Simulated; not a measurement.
G0W0 rungs for ZnIn2S4 (Fd-3m).

```xyz
14
Lattice="0.0000 5.2950 5.2950 5.2950 0.0000 5.2950 5.2950 5.2950 0.0000" Properties=species:S:1:pos:R:3 pbc="T T T"
Zn    5.2950    5.2950    5.2950
Zn    7.9425    7.9425    7.9425
In    1.3237    1.3237    1.3237
In    1.3237    3.9713    3.9713
In    3.9713    3.9713    1.3237
In    3.9713    1.3237    3.9713
S     3.9293    3.9293    3.9293
S     9.3082    6.5768    6.5768
S     6.6607    6.6607    3.9293
S     6.5768    9.3082    6.5768
S     3.9293    6.6607    6.6607
S     9.3082    9.3082    9.3082
S     6.6607    3.9293    6.6607
S     6.5768    6.5768    9.3082
```

Geometry: measured cell, ions relaxed with LDA. The runs that relaxed it are not among those shown. PAW set soft_2, made with PBE.

Runs so far (start LDA, default PAW files, 2×2×2 mesh). Times are wall times on 1 × NVIDIA H100 80GB HBM3 (shared by 6 runs) with 3 threads of AMD EPYC 7R13 (Zen 3), shared host, good to a factor of about two.

| bands summed | cutoff (eV) | gap on the mesh (eV) | time |
| --- | --- | --- | --- |
| 226 | 39 | 2.157 | 12 s |
| 526 | 78 | 2.150 | 17 s |

**Question.** What should the next rung give, with 1061 bands and screening to 130 eV, and where is the limit?

The error falls about as one over the bands when the cutoff rises with them. A line through the two highest rungs given predicts 2.148 eV; the run gave 2.130 eV, a miss of 0.018 eV, so the law fails here: the steps don't follow it yet. The two highest rungs put the limit near 2.110 eV, the pair below near 2.145 eV; neither can be trusted until a further rung is run.

Gaps are over the mesh's points; an edge off the mesh would be missed. Limits: not at the basis limit; no spin-orbit coupling; coarse k mesh.

[Paths, hosts, dates, memory and timing lines, banners, echoed tables and standing remarks are left out of the program output.]

[Logs are printed without paths, hosts, clocks, repeated set-up lines and the standing remarks that a program may print on its own settings, such as how far it seeks lower states.]

[Runs of the session that timed out or met a known fault of the program may be left out.]

[Cells called generated may have been cut or substituted from an entry of the Crystallography Open Database or the Materials Project.]

[Hosts, paths, dates, database ids (printed as entryN), source tags and the programs' standing remarks are cut or masked in the printed files.]
